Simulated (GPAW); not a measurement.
# Zr L₃-edge XANES of ZrSi (Cmcm)

What does one-electron theory with a core hole give for the Zr L₃ edge of ZrSi (Cmcm)?

Method: X-ray absorption from dipole matrix elements to empty bands, plane-wave PAW LDA, in GPAW 26.7.0.

## Step 1: Starting point

The structure is orthorhombic, space group Cmcm (No. 63). The conventional cell has a = 3.764 Å, b = 9.917 Å, c = 3.748 Å, α = 90.00°, β = 90.00°, γ = 90.00°. Zr has 7 Si at 2.74 to 2.91 Å nearest. Si has 2 Si at 2.43 Å and 7 Zr at 2.74 to 2.91 Å nearest. Farther neighbours are not listed.

Structure file:

```cif
data_structure
_symmetry_space_group_name_H-M 'Cmcm'
_symmetry_Int_Tables_number 63
_cell_length_a 3.7640
_cell_length_b 9.9170
_cell_length_c 3.7480
_cell_angle_alpha 90.000
_cell_angle_beta 90.000
_cell_angle_gamma 90.000
_cell_volume 139.90
loop_
_atom_site_label
_atom_site_type_symbol
_atom_site_symmetry_multiplicity
_atom_site_Wyckoff_symbol
_atom_site_fract_x
_atom_site_fract_y
_atom_site_fract_z
_atom_site_occupancy
Zr1 Zr 4 c 0.00000 0.35440 0.75000 1
Si1 Si 4 c 0.00000 0.07760 0.75000 1
```

## Step 2: The field without a hole

The ground state comes first: it tells whether the system has a gap, which decides how the excited electron is treated.

scf.py

```python
import numpy as np
from ase import Atoms
from ase.parallel import parprint, paropen
from gpaw import GPAW, PW, FermiDirac, Mixer, MixerDif, setup_paths
from gpaw.test import gen
setup_paths.insert(0, '.')
gen('Zr', name='nch2p', xcname='LDA', corehole=(2, 1, 0), write_xml=True)
from gpaw.mpi import world
world.barrier()

atoms = Atoms('Zr2Si2',
    cell=[[1.882, -4.9585, 0],
     [1.882, 4.9585, 0],
     [0, 0, 3.748]],
    scaled_positions=[[0.6456, 0.3544, 0.25],
     [0.3544, 0.6456, 0.75],
     [0.9224, 0.0776, 0.25],
     [0.0776, 0.9224, 0.75]],
    pbc=True)
atoms.calc = calc = GPAW(legacy_gpaw=True, mode=PW(430, force_complex_dtype=True), xc='LDA', setups={0: 'nch2p'},
    kpts={'size': (7, 7, 7), 'gamma': True}, occupations=FermiDirac(0.05),
    charge=0, mixer=Mixer(0.1, 5, 50), maxiter=150,
    convergence={'density': 0.0001, 'eigenstates': 1e-6}, txt='scf.txt')
energy = atoms.get_potential_energy() + calc.get_reference_energy()
ef = calc.get_fermi_level()
out = dict(energy=energy, fermi=ef, forces=atoms.get_forces().tolist())
parprint(f'all-electron energy {energy:.4f} eV, Fermi level {ef:.4f} eV')
ev = np.array([[calc.get_eigenvalues(k, s) for k in range(len(calc.get_ibz_k_points()))] for s in range(calc.get_number_of_spins())])
out['homo'], out['lumo'], out['counts'] = ev[ev < ef].max(), ev[ev > ef].min(), sorted(set((ev < ef).sum((0, 2)).tolist()))
out['filled'] = (ev[:, 0] < ef).sum(1).tolist()
import json
with paropen('out.json', 'w') as f:
    json.dump(out, f)
```

Launch:

```sh
$ OMP_NUM_THREADS=1 mpirun -n 4 gpaw python scf.py
```

Numbers of over 12 decimals in the logs are rounded to 6 here.

Output:

```text
Input parameters:
  convergence: {density: 0.0001,
                eigenstates: 1e-06}
  kpts: {gamma: True,
         size: (7, 7, 7)}
  maxiter: 150
  mixer: {backend: pulay,
          beta: 0.1,
          method: separate,
          nmaxold: 5,
          weight: 50}
  mode: {ecut: 430.0,
         force_complex_dtype: True,
         name: pw}
  occupations: {fixmagmom: False,
                name: fermi-dirac,
                width: 0.05}
  setups: {0: nch2p}

Initialize ...

[... PAW data sets ...]

Reference energy: -211290.551757  # eV

Spin-paired calculation

[... convergence settings ...]
Symmetries present (total): 2
  [... symmetry matrices ...]

343 k-points: 7 x 7 x 7 Monkhorst-Pack grid
100 k-points in the irreducible part of the Brillouin zone
       k-points in crystal coordinates                weights
   0:     0.00000000    0.00000000    0.00000000          1/343
   1:     0.00000000    0.00000000    0.14285714          2/343
   2:     0.00000000    0.00000000    0.28571429          2/343
   3:     0.00000000    0.00000000    0.42857143          2/343
   4:     0.14285714   -0.14285714   -0.42857143          2/343
   5:     0.14285714   -0.14285714   -0.28571429          2/343
   6:     0.14285714   -0.14285714   -0.14285714          2/343
   7:     0.14285714   -0.14285714    0.00000000          2/343
   8:     0.14285714   -0.14285714    0.14285714          2/343
   9:     0.14285714   -0.14285714    0.28571429          2/343
          ...
  99:     0.42857143    0.42857143    0.42857143          4/343

Wave functions: Plane wave expansion
  Cutoff energy: 430.000 eV
  Number of coefficients (min, max): 1371, 1434
  Pulay-stress correction: 0.000000 eV/Ang^3 (de/decut=0.000000)
  Using FFTW library
  Wavefunction extrapolation:
    Improved wavefunction reuse through dual PAW basis

Occupation numbers: Fermi-Dirac:
  width: 0.0500  # eV

Eigensolver
   Davidson(niter=2)

Densities:
  Coarse grid: 27*27*18 grid
  Fine grid: 54*54*36 grid
  Total Charge: 0.000000

Density mixing:
  Method: separate
  Backend: pulay
  Linear mixing parameter: 0.1
  old densities: 5
  Width of damping distribution: 1.1
  Damping of long wavelength oscillations: 50

[... Hamiltonian set-up ...]
Number of atoms: 4
Number of atomic orbitals: 34
Number of bands in calculation: 24
Number of valence electrons: 32
Bands to converge: occupied

... initialized

Initializing position-dependent things.

Density initialized from atomic densities
Creating initial wave functions:
  24 bands from LCAO basis set

             Si
           Zr

         Zr
       Si

Atomic positions and initial magnetic moments

Positions:
   0 Zr     1.882000   -1.443915    0.937000    ( 0.0000,  0.0000,  0.0000)
   1 Zr     1.882000    1.443915    2.811000    ( 0.0000,  0.0000,  0.0000)
   2 Si     1.882000   -4.188941    0.937000    ( 0.0000,  0.0000,  0.0000)
   3 Si     1.882000    4.188941    2.811000    ( 0.0000,  0.0000,  0.0000)

Unit cell:
           periodic     x           y           z      points  spacing
  1. axis:    yes    1.882000   -4.958500    0.000000    27     0.1303
  2. axis:    yes    1.882000    4.958500    0.000000    27     0.1303
  3. axis:    yes    0.000000    0.000000    3.748000    18     0.2082

  Lengths:   5.303645   5.303645   3.748000
  Angles:   90.000000  90.000000 138.431458

Effective grid spacing dv^(1/3) = 0.1747

iter:   1   -32.544667
iter:   2   -32.474617   -1.10  -1.30
iter:   3   -32.339451   -0.87  -1.35
iter:   4   -32.326975   -2.26  -1.77
iter:   5   -32.767750   -1.13  -1.76
iter:   6   -32.317368   -1.37  -1.50
iter:   7   -32.295398   -2.07  -2.05
iter:   8   -32.288626   -2.15  -2.37
iter:   9   -32.288500c  -3.60  -2.94
iter:  10   -32.289015c  -3.77  -3.07
iter:  11   -32.288512c  -4.42  -2.94
iter:  12   -32.288435c  -4.64  -3.24
iter:  13   -32.288452c  -4.51  -3.58
iter:  14   -32.288427c  -5.37  -3.65
iter:  15   -32.288425c  -7.28c -3.98
iter:  16   -32.288427c  -6.28c -4.03c

Converged after 16 iterations.

Dipole moment: (0.000000, -0.000000, -0.000000) |e|*Ang

Energy contributions relative to reference atoms: (reference = -211290.551757)

Kinetic:        +21.254591
Potential:      -19.474716
External:        +0.000000
XC:             -34.644427
Entropy (-ST):   -0.008602
Local:           +0.580427
SIC:             +0.000000
--------------------------
Free energy:    -32.292728
Extrapolated:   -32.288427

Showing only first 2 kpts
 Kpt  Band  Eigenvalues  Occupancy
  0    14      9.12967    2.00000
  0    15     10.35982    0.00021
  0    16     10.40835    0.00008
  0    17     11.01768    0.00000

  1    14      8.79746    2.00000
  1    15      9.37535    1.99995
  1    16     10.31091    0.00055
  1    17     11.20179    0.00000

Fermi level: 9.90109

No gap
No difference between direct/indirect transitions

Forces in eV/Ang:
  0 Zr    0.00000    0.08629    0.00000
  1 Zr    0.00000   -0.08629   -0.00000
  2 Si    0.00000    0.18417    0.00000
  3 Si    0.00000   -0.18417   -0.00000
Scalar-relativistic atomic LDA calculation for Zr (Zirconium, Z=40)
Core hole in 2p state (2p occupation: 6.0)
750 radial gridpoints.
|------------------------------------------------|
|------------------------------------------------|
[... the atom generator's iteration count ...]

Energy contributions:
-------------------------
Kinetic:    +3692.184684
XC:          -109.895672
Potential:  -7175.878938
-------------------------
Total:      -3593.589926

state      eigenvalue         ekin         rmax
-----------------------------------------------
1s^2.0 :  -653.661707   829.420089        0.024
2s^2.0 :   -90.610504   166.395580        0.137
2p^6.0 :   -80.908895   160.899875        0.109
3s^2.0 :   -14.826304    42.796876        0.409
3p^6.0 :   -11.658983    39.519476        0.402
3d^10.0:    -6.429220    34.321747        0.347
4s^2.0 :    -2.002506     9.091316        1.075
4p^6.0 :    -1.194731     7.176022        1.177
4d^2.0 :    -0.137296     2.906499        1.609
5s^2.0 :    -0.168580     1.087128        3.117
5p^0.0 :    -0.056877     0.560356        4.132
-----------------------------------------------
(units: Bohr and Hartree)

Generating PAW setup
Kinetic energy of the core from tauc = 3686.888234
Cutoffs:
rc(s)=2.500
rc(p)=2.520
rc(d)=2.350
rc(vbar)=2.400
rc(comp)=2.370
rc(nct)=2.520

Kinetic energy of the core states: 3622.958664
Charge: 0.0
Core electrons: 28.0
Valence electrons: 12.0
Pseudo-core charge: 0.001348
Shape function alpha=1.780
Pseudo-electron charge 7.301481
state    eigenvalue         norm
--------------------------------
4s(2) :    -2.002506     0.557300
5s(2) :    -0.168580     0.971584
4p(6) :    -1.194731     0.435762
5p(0) :    -0.056877     0.975807
4d(2) :    -0.137296     0.813898
*d    :     0.862704
--------------------------------

Diagonalizing with gridspacing h=0.050

state   all-electron     PAW
-------------------------------
4s:      -2.002506    -2.003001
4p:      -1.194731    -1.195441
4d:      -0.137296    -0.137746
*f:                    0.063130
-------------------------------
all-electron energy -211322.8402 eV, Fermi level 9.9011 eV
```

Elapsed: 17 s, on 4 MPI ranks of Intel Xeon 6975P-C (Granite Rapids), shared host; peak memory 0.21 GiB.

The mesh shows no gap, so the system is treated as a metal and the core electron is put at the Fermi level (neutral cell).

## Step 3: Spectrum without a core hole, Zr atom 1

This cheap baseline ignores the attraction of the hole: it shows the absorber's empty states as they are in the ground state. The data set with a hole of occupation 0 only carries the core orbital.

The absorber has 5 Si at 2.74 Å and 2 Si at 2.91 Å (7-fold, site symmetry m2m).

xas.py

```python
import numpy as np
from ase import Atoms
from ase.parallel import parprint, paropen
from gpaw import GPAW, PW, FermiDirac, Mixer, MixerDif, setup_paths
from gpaw.test import gen
setup_paths.insert(0, '.')
gen('Zr', name='nch2p', xcname='LDA', corehole=(2, 1, 0), write_xml=True)
from gpaw.mpi import world
world.barrier()

atoms = Atoms('Zr2Si2',
    cell=[[1.882, -4.9585, 0],
     [1.882, 4.9585, 0],
     [0, 0, 3.748]],
    scaled_positions=[[0.6456, 0.3544, 0.25],
     [0.3544, 0.6456, 0.75],
     [0.9224, 0.0776, 0.25],
     [0.0776, 0.9224, 0.75]],
    pbc=True)
atoms.calc = calc = GPAW(legacy_gpaw=True, mode=PW(430, force_complex_dtype=True), xc='LDA', setups={0: 'nch2p'},
    kpts={'size': (10, 10, 9), 'gamma': True}, occupations=FermiDirac(0.1),
    charge=0, mixer=Mixer(0.1, 5, 50), maxiter=150,
    convergence={'density': 0.0001, 'eigenstates': 1e-6}, txt='scf.txt')
energy = atoms.get_potential_energy() + calc.get_reference_energy()
ef = calc.get_fermi_level()
out = dict(energy=energy, fermi=ef, forces=atoms.get_forces().tolist())
parprint(f'all-electron energy {energy:.4f} eV, Fermi level {ef:.4f} eV')
ev = np.array([[calc.get_eigenvalues(k, s) for k in range(len(calc.get_ibz_k_points()))] for s in range(calc.get_number_of_spins())])
out['homo'], out['lumo'], out['counts'] = ev[ev < ef].max(), ev[ev > ef].min(), sorted(set((ev < ef).sum((0, 2)).tolist()))
out['filled'] = (ev[:, 0] < ef).sum(1).tolist()

from ase.units import Ha
from gpaw.xas import dipole_matrix_elements
nb = int(calc.get_number_of_electrons() / 2) + 55
top, nb = nb, nb + 8 + nb // 12
nscf = calc.fixed_density(kpts={'size': (5, 5, 5), 'gamma': True}, nbands=nb,
    convergence={'bands': top, 'eigenstates': 5e-3}, maxiter=60, txt='nscf.txt')
cell = atoms.cell.array
ops = [cell.T @ U.T @ np.linalg.inv(cell.T) for U in nscf.wfs.kd.symmetry.op_scc]
E = np.arange(-25, 34, 0.1)
fwhm = np.interp(E, [4, 25], [1.57, 3.5])
Y, X, zero, highest = 0, 0, 1e9, 1e9
for spin in range(nscf.get_number_of_spins()):
    wfs = nscf.wfs
    mine = wfs.bd.get_slice()  # this rank's bands
    A = dipole_matrix_elements(wfs.setups[0])
    eps = np.zeros((wfs.kd.nibzkpts, nb))
    d = np.zeros((3, A.shape[1], wfs.kd.nibzkpts, nb), complex)
    for kpt in wfs.kpt_u:
        if kpt.s == spin and 0 in kpt.P_ani:
            eps[kpt.k, mine] = kpt.eps_n * Ha
            d[:, :, kpt.k, mine] = (kpt.weight * wfs.nspins / 2) ** 0.5 * np.inner(A, kpt.P_ani[0])
    world.sum(eps)
    world.sum(d)
    T = np.einsum('amkn,bmkn->abkn', d, d.conj()).real
    T = sum(np.einsum('ai,ijkn,bj->abkn', R, T, R) for R in ops) / len(ops)
    empty = eps > ef
    zero, highest = min(zero, eps[empty].min()), min(highest, eps[:, top - 1].min())
    lines = [(eps, T, empty)] if spin == 0 else lines + [(eps, T, empty)]
for eps, T, empty in lines:
    f = np.einsum('aakn->akn', T).reshape(3, -1)
    x = eps.ravel() - zero
    w = np.interp(x, E, fwhm) / 2.35482
    g = np.exp(-0.5 * ((E[:, None] - x) / w) ** 2) / (w * (2 * np.pi) ** 0.5)
    Y = Y + (f * empty.ravel()) @ g.T
    X = X + (f * ~empty.ravel()) @ g.T
out.update(E=E.round(2).tolist(), xas=Y.tolist(), xes=X.tolist(), zero=zero, valid=highest - zero, nk=len(eps), nb=nb)
for i in range(0, len(E), 10):
    parprint(f'{E[i]:7.2f}', *(f'{v:10.3e}' for v in Y[:, i]))
import json
with paropen('out.json', 'w') as f:
    json.dump(out, f)
```

Launch:

```sh
$ OMP_NUM_THREADS=1 mpirun -n 4 gpaw python xas.py
```

Output:

```text
Input parameters:
  convergence: {density: 0.0001,
                eigenstates: 1e-06}
  kpts: {gamma: True,
         size: (10, 10, 9)}
  maxiter: 150
  mixer: {backend: pulay,
          beta: 0.1,
          method: separate,
          nmaxold: 5,
          weight: 50}
  mode: {ecut: 430.0,
         force_complex_dtype: True,
         name: pw}
  occupations: {fixmagmom: False,
                name: fermi-dirac,
[...]
*d    :     0.862704
--------------------------------

Diagonalizing with gridspacing h=0.050

state   all-electron     PAW
-------------------------------
4s:      -2.002506    -2.003001
4p:      -1.194731    -1.195441
4d:      -0.137296    -0.137746
*f:                    0.063130
-------------------------------
all-electron energy -211322.8374 eV, Fermi level 9.8901 eV
[...]
32.00  1.100e-05  1.127e-05  1.128e-05
  33.00  1.188e-05  1.223e-05  1.213e-05
[key lines of the parts left out:]
Converged after 16 iterations.
Dipole moment: (0.000000, -0.000000, -0.000000) |e|*Ang
Free energy:    -32.305857
Fermi level: 9.89015
```

The job ended after 44 s (4 MPI ranks; peak memory 0.32 GiB; 2.9 min of CPU time).

The Zr L₃ spectrum, Zr atom 1, no core hole (energy from the lowest empty level; intensity scaled to a mean of 1 over the first 20 eV; polarised curves are means over the symmetry-equivalent atoms):

```csv
E (eV),isotropic,ε ∥ x,ε ∥ y,ε ∥ z
-2.00,0.00,0.00,0.00,0.00
-1.25,0.02,0.03,0.02,0.02
-0.50,0.20,0.20,0.20,0.19
0.25,0.63,0.61,0.67,0.60
1.00,1.12,1.05,1.24,1.06
1.75,1.68,1.62,1.77,1.65
2.50,2.27,2.31,2.10,2.39
3.25,2.26,2.36,1.97,2.45
4.00,1.95,2.02,1.87,1.96
4.75,1.79,1.85,1.86,1.67
5.50,1.60,1.61,1.67,1.53
6.25,1.30,1.24,1.31,1.35
7.00,1.08,1.02,1.07,1.15
7.75,0.92,0.88,0.96,0.92
8.50,0.85,0.83,0.94,0.79
9.25,0.82,0.82,0.91,0.73
10.00,0.76,0.77,0.81,0.69
10.75,0.69,0.71,0.69,0.68
11.50,0.66,0.68,0.62,0.67
12.25,0.64,0.67,0.58,0.67
13.00,0.63,0.65,0.56,0.68
13.75,0.63,0.64,0.56,0.68
14.50,0.62,0.62,0.57,0.66
15.25,0.59,0.58,0.58,0.61
16.00,0.55,0.54,0.57,0.55
16.75,0.52,0.50,0.54,0.51
17.50,0.50,0.48,0.53,0.50
18.25,0.52,0.50,0.54,0.51
19.00,0.55,0.53,0.58,0.55
19.75,0.59,0.57,0.60,0.60
20.50,0.60,0.59,0.60,0.61
21.25,0.58,0.58,0.58,0.59
22.00,0.54,0.54,0.54,0.53
22.75,0.50,0.51,0.51,0.48
23.50,0.47,0.48,0.49,0.44
24.25,0.45,0.46,0.47,0.42
25.00,0.44,0.44,0.45,0.42
25.75,0.44,0.44,0.44,0.43
26.50,0.44,0.44,0.42,0.44
27.25,0.44,0.44,0.42,0.45
28.00,0.45,0.45,0.43,0.45
28.75,0.46,0.46,0.45,0.46
29.50,0.47,0.47,0.47,0.47
30.25,0.49,0.49,0.49,0.49
31.00,0.52,0.51,0.52,0.52
31.75,0.54,0.54,0.55,0.55
```

Main maxima below 30 eV (height): 2.8 eV (2.35) and 20.4 eV (0.60). At an L edge the dipole rule selects empty d (and weakly s) states on the absorber, and the strong line at the onset measures the empty part of its d band.

The same matrix elements for filled bands give the Zr L₃ emission of Zr atom 1 (ground-state approximation; energy from the lowest empty level, largest value 1):

```csv
E (eV),emission
-24.00,0.00
-23.25,0.00
-22.50,0.00
-21.75,0.00
-21.00,0.00
-20.25,0.00
-19.50,0.00
-18.75,0.00
-18.00,0.00
-17.25,0.00
-16.50,0.00
-15.75,0.00
-15.00,0.00
-14.25,0.00
-13.50,0.00
-12.75,0.00
-12.00,0.00
-11.25,0.01
-10.50,0.02
-9.75,0.02
-9.00,0.02
-8.25,0.03
-7.50,0.04
-6.75,0.05
-6.00,0.05
-5.25,0.09
-4.50,0.20
-3.75,0.36
-3.00,0.58
-2.25,0.80
-1.50,0.98
-0.75,0.87
0.00,0.41
0.75,0.08
1.50,0.01
2.25,0.00
3.00,0.00
```

Emission maxima: -1.2 eV (1.00).

## Step 4: Supercell without a hole, the energy reference

The photon energy needs a difference of total energies, so the cell and mesh of the coming hole run are first run without a hole.

scf.py: that of step 2 with these lines changed.

```diff
@@ -10,13 +10,25 @@
 
-atoms = Atoms('Zr2Si2',
-    cell=[[1.882, -4.9585, 0],
-     [1.882, 4.9585, 0],
-     [0, 0, 3.748]],
-    scaled_positions=[[0.6456, 0.3544, 0.25],
-     [0.3544, 0.6456, 0.75],
-     [0.9224, 0.0776, 0.25],
-     [0.0776, 0.9224, 0.75]],
+atoms = Atoms('Zr8Si8',
+    cell=[[1.882, 4.9585, -3.748],
+     [1.882, -4.9585, -3.748],
+     [-7.528, 0, 0]],
+    scaled_positions=[[0.7294, 0.0206, 0.6875],
+     [0.2294, 0.5206, 0.9375],
+     [0.7294, 0.0206, 0.1875],
+     [0.2294, 0.5206, 0.4375],
+     [0.7706, 0.4794, 0.5625],
+     [0.2706, 0.9794, 0.8125],
+     [0.7706, 0.4794, 0.0625],
+     [0.2706, 0.9794, 0.3125],
+     [0.4526, 0.2974, 0.6875],
+     [0.9526, 0.7974, 0.9375],
+     [0.4526, 0.2974, 0.1875],
+     [0.9526, 0.7974, 0.4375],
+     [0.0474, 0.2026, 0.5625],
+     [0.5474, 0.7026, 0.8125],
+     [0.0474, 0.2026, 0.0625],
+     [0.5474, 0.7026, 0.3125]],
     pbc=True)
 atoms.calc = calc = GPAW(legacy_gpaw=True, mode=PW(430, force_complex_dtype=True), xc='LDA', setups={0: 'nch2p'},
-    kpts={'size': (7, 7, 7), 'gamma': True}, occupations=FermiDirac(0.05),
+    kpts={'size': (3, 3, 3), 'gamma': True}, occupations=FermiDirac(0.1),
     charge=0, mixer=Mixer(0.1, 5, 50), maxiter=150,
```

Launch:

```sh
$ OMP_NUM_THREADS=1 mpirun -n 4 gpaw python scf.py
```

Output:

```text
Input parameters:
  convergence: {density: 0.0001,
                eigenstates: 1e-06}
  kpts: {gamma: True,
         size: (3, 3, 3)}
  maxiter: 150
  mixer: {backend: pulay,
          beta: 0.1,
          method: separate,
          nmaxold: 5,
          weight: 50}
  mode: {ecut: 430.0,
         force_complex_dtype: True,
         name: pw}
  occupations: {fixmagmom: False,
                name: fermi-dirac,
[...]
5s(2) :    -0.168580     0.971584
4p(6) :    -1.194731     0.435762
5p(0) :    -0.056877     0.975807
4d(2) :    -0.137296     0.813898
*d    :     0.862704
--------------------------------

Diagonalizing with gridspacing h=0.050

state   all-electron     PAW
-------------------------------
4s:      -2.002506    -2.003001
4p:      -1.194731    -1.195441
4d:      -0.137296    -0.137746
*f:                    0.063130
-------------------------------
all-electron energy -845291.3876 eV, Fermi level 9.8846 eV
[key lines of the parts left out:]
Converged after 20 iterations.
Dipole moment: (-0.000003, 0.000001, 0.000005) |e|*Ang
Free energy:   -129.249332
Fermi level: 9.88455
```

The job ended after 40 s (4 MPI ranks; peak memory 0.35 GiB; 2.7 min of CPU time).

Reference energy: -845291.388 eV with the cores included.

(Part 1 of 3 ends here.)

[Banner, clock and machine lines of the logs are left out without a mark of their own.]

[Logs are printed without paths, hosts, clocks, repeated set-up lines and the standing remarks that a program may print on its own settings, such as how far it seeks lower states.]

[Hosts, paths, dates, database ids (printed as entryN), source tags and the programs' standing remarks are cut or masked in the printed files.]

[Lists of maxima count a maximum above −3 eV only where it reaches 4 % of the highest in the window and stands out from its surroundings by 2 % of it (1.5 % where it reaches 55 %); shoulders and weaker maxima are passed over, and of the rest the first, up to two pre-edge ones and the few strongest are named.]
